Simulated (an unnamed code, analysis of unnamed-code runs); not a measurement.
# Substitutional Se in Si: charge-transition level against experiment, part 2 of 2

Subject: substitutional Se in Si. Wanted: its charge-transition level, in one set-up (PBE, 64-site cell, PBE lattice, 300 eV, k: the single point 1/4 1/4 1/4 then 2x2x2 shifted 0.5 0.5 0.5). The model is a cell of 64 host atoms with 1 Si taken out and 1 Se put in. The level is the Fermi energy at which two charge states have equal formation energy, after a correction for the images of the charge. This set-up takes another basis size than the usual one.

unnamed code; PBE, 64-site cell, PBE lattice, 300 eV, k: the single point 1/4 1/4 1/4 then 2x2x2 shifted 0.5 0.5 0.5.

So far: The starting structure; Relaxation, charge +2.

## Step 3: Single point, charge +2

The relaxed structure is kept, and the final numbers are taken at the final level and k-points.

This step: plane-wave PAW DFT, PBE; single point of a defect supercell.

Contents of point0/input.yaml:

```yaml
crystal:
  lattice:
    - [10.94333757, 0.0, 0.0]
    - [0.0, 10.94333757, 0.0]
    - [0.0, 0.0, 10.94333757]
  atoms:
    - { symbol: Si, position: [-0.002188691, -0.001084436, 0.247838103] }
    - { symbol: Si, position: [-0.002280003, 0.248457557, -0.001694311] }
[... 1 atom line left out ...]
    - { symbol: Si, position: [0.239186809, 0.240235355, 0.239792142] }
[... 3 atom lines left out ...]
    - { symbol: Se, position: [0.372072845, 0.373239874, 0.372429448] }
[... 5 atom lines left out ...]
    - { symbol: Si, position: [0.122696534, 0.372723508, 0.625828287] }
    - { symbol: Si, position: [0.37152277, 0.12380716, 0.625898706] }
[... 7 atom lines left out ...]
    - { symbol: Si, position: [0.371543125, 0.626466349, 0.123241132] }
[... 3 atom lines left out ...]
    - { symbol: Si, position: [0.242295299, 0.508658565, 0.508057425] }
[... 9 atom lines left out ...]
    - { symbol: Si, position: [0.625326771, 0.123928911, 0.372120194] }
    - { symbol: Si, position: [0.625389267, 0.372719527, 0.123169972] }
[... 3 atom lines left out ...]
    - { symbol: Si, position: [0.507371064, 0.243449166, 0.50800594] }
[... 3 atom lines left out ...]
    - { symbol: Si, position: [0.626144338, 0.379373498, 0.626676453] }
[... 2 atom lines left out ...]
    - { symbol: Si, position: [0.507685717, 0.508793981, 0.242728519] }
[... 3 atom lines left out ...]
    - { symbol: Si, position: [0.626197318, 0.627317022, 0.378918417] }
[... 10 atom lines left out ...]
    - { symbol: Si, position: [0.87430556, 0.87543991, 0.874809105] }
  host:
    repeats: [2, 2, 2]
    atoms:
      - { symbol: Si, position: [0.0, 0.0, 0.5] }
      - { symbol: Si, position: [0.0, 0.5, 0.0] }
      # ... 6 more atoms of the perfect host
total_charge: 2
basis:
  ecutwfc: 300
  xc_grid: 2
hamiltonian:
  xc: pbe
kpoints:
  mp_grid: { grid: [2, 2, 2], shift: [0.5, 0.5, 0.5] }
scf:
  occupations: { method: fermi_dirac, width: 0.01 }
  max_iter: 120
output:
  forces: true
  charged_corrections:
    epsilon: 12.99
    static_epsilon: 12.99
    defect_position: [0.375, 0.375, 0.375]
  eigenvalues: true
checkpoint:
  read: "../relax0.run"
  write: "../point0.run"
  compress: false
  write_wavefunctions: true
  write_every: 100000
```

Command:

```
$ dft run input.yaml --threads 4 --pin off --max-ram 7536MiB --backend cpu --events-out ev --progress --plain --runs-dir out
```

Numbers of over 12 decimals in the logs are rounded to 6 here.

The program printed:

```text
[...]
Crystal: 64 atoms, lattice volume = 1310.537 Å³
Basis set: ecut = 300 eV, 15515 PW (Γ), exchange–correlation on 128×128×128 points (8 copies of the dense FFT grid, shifted against one another)
Bands: 197, of which v1, the nominal top of the filled ones, is band 133 counted from 1 (132 counted from 0)
Symmetry: 1 space group operations
[...]
k-points: 4 of 8 (time reversal used)
[...]
iter 1 solved again at ethr=2.39e-5 eV; its pass at ethr=3.10e-3 eV (dr2=6.36e-2 eV) is discarded
[...]
SCF iter   7: F=-45535.787269 eV  HF=-45535.787269 eV  |F-HF|=1.46e-8  |Δ(HF+E_count)|=   3.74e-8  Δρ=1.31e-6  dr2=2.20e-8  ethr=3.76e-11  ⟨swp⟩=9.0  Hψ=3382  notcnv=0
SCF 1 converged in 7 iterations: F = -45535.787269 eV  dr2 = 2.20e-8
[...]
SCF converged after 7 iterations
Free energy (F): -45535.787269 eV
[...]
Internal energy: -45535.787269 eV  (E = F + TS)
E sigma→0 (E₀):  -45535.787269 eV
Fermi energy:    6.152950 eV
[...]
--- Forces (eV/Å), atoms counted from 1 ---
  atom   1  Si     0.04445004     0.04454361     0.05658186
  atom   2  Si     0.04683898     0.05605274     0.04500157
  [... 1 atom left out ...]
  atom   4  Si     0.00309336     0.00462752    -0.00184489
  [... 3 atoms left out ...]
  atom   8  Se     0.11427652     0.11494152     0.12152489
  [... 5 atoms left out ...]
  atom  14  Si     0.00148272    -0.03556793    -0.01649661
  atom  15  Si    -0.03360970     0.00409918    -0.01909568
  [... 11 atoms left out ...]
  atom  27  Si    -0.04441193    -0.02414644    -0.03077228
  [... 9 atoms left out ...]
  atom  37  Si    -0.01635110    -0.00186878    -0.03408935
  atom  38  Si    -0.01754568    -0.03356171     0.00161005
  [... 3 atoms left out ...]
  atom  42  Si    -0.02120887    -0.04563189    -0.02478684
  [... 3 atoms left out ...]
  atom  46  Si    -0.01819052    -0.03998655    -0.01568843
  [... 2 atoms left out ...]
  atom  49  Si    -0.03133037    -0.03185709    -0.04563974
  [... 15 atoms left out ...]
  max |Σ_I F_I| component: 6.13e-5 eV/Å
--- Charged-cell corrections in eV (Makov–Payne, q = +2.000 e, ε = 12.990) ---
[...]
E_corr1          = +0.574815  (monopole, q²α_M/2εL)
[...]
--- Band table (eV) ---
[...]
[... further k-points left out ...]
```

It took 39 s on 4 threads of Intel Xeon Platinum 8259CL at 2.50GHz (Skylake/Cascade Lake), shared host; peak memory 3 GiB; 2.4 min of CPU time.

The column dr2 measures how far the density is from self-consistency, as an energy; F and HF (Harris–Foulkes) agree once it is small.

This step gave:

```yaml
free_energy: -45535.7873 eV
```

The other runs of this kind differ in structure, charge or spin alone:

| run | outcome | energy less the first (eV) | moment (μB) | time |
| --- | --- | --- | --- | --- |
| single point, charge +2 | converged | 0.0000 | 0.00 | 39 s |
| single point, charge +1 | converged | 6.5217 | 1.00 | 85 s |
| single point, charge 0 | converged | 13.1645 | 0.00 | 41 s |

## Step 4: Charge-transition levels

A charged cell feels its images and has its own zero of potential; this step corrects both and places the level between the host's band edges.

This step: place-levels on PBE runs: charge-transition levels with image-charge correction and potential alignment at the atomic sites.

Contents of levels.yaml:

```yaml
host:
  run: host.point.run
states: [point0.run, point1.run, point2.run]
geometry_from:
  point0.run: relax0.run
  point1.run: relax1.run
  point2.run: relax2.run
  host.point.run: host.relax.run
```

Command:

```
$ dft place-levels levels.yaml -- --threads 4 --pin off --max-ram 7536MiB
```

The program printed:

```text
(+2/+1) 0.046 eV above the valence edge, 0.552 eV under the conduction edge
(+1/0) 0.407 eV above the valence edge, 0.191 eV under the conduction edge
  edges by pbe, gap 0.598 eV; the host is sampled to repeats of 30.95 Å
  the defect's cells are sampled to repeats of 30.95 Å, like sampling
  charge +2: -45535.0996 eV with its correction of +0.688 eV, at epsilon 12.99, aligned at sites: +0.0564 eV, mean over 35 atomic sites at or beyond 5.47 Å from the host's site at [0.3751, 0.3751, 0.3751] by the defect at [0.3750, 0.3750, 0.3750], with [...]
[...]
charge 0: +0.000 eV for its dipole among its images, +0.000 omitted
  of states[0] (point0.run): how wide its charge is, is not read beside other atoms or cores, and a band state would take no correction. [...]
[...]
of states[2] (point2.run): its displacements don't fall off away from the defect: farther atoms stand 0.012 Å off the host's places. [...]
```

Wall time 0.36 s (4 threads).

Numbers from this step:

```
gap : 0.5981 eV
```

## Step 5: What came out

| Property | Result |
| --- | --- |
| static dielectric constant used | 13.0 |
| band gap of the host | 0.60 eV |
| (plus 2/plus 1) level below the conduction-band bottom | 0.55 eV |
| (plus 1/0) level below the conduction-band bottom | 0.19 eV |
| time of the whole chain | 5.2 min on 4 threads |

**Reading.** (+1/0) level below the conduction-band bottom: computed 0.19 eV, measured 0.307 eV; 0.12 eV shallower than the measurement. (+2/+1) level below the conduction-band bottom: computed 0.55 eV, measured 0.593 eV; 0.04 eV shallower than the measurement. The level is counted in a gap of 0.60 eV, and the correction is screened by a dielectric constant of 13.0 from a linear-response run on the host (PBE). Levels hang on the band edges, which semilocal functionals place too close together. Limits: the cell was relaxed at this lower cutoff, where the basis error moves the lattice constant.

[Logs are printed without paths, hosts, clocks, repeated set-up lines and the standing remarks that a program may print on its own settings, such as how far it seeks lower states.]

[Hosts, paths, dates, database ids (printed as entryN), source tags and the programs' standing remarks are cut or masked in the printed files.]

[For some hosts the program warned that the k-mesh of the response run may be too coarse for force constants and the static dielectric constant; such warnings are not shown here.]
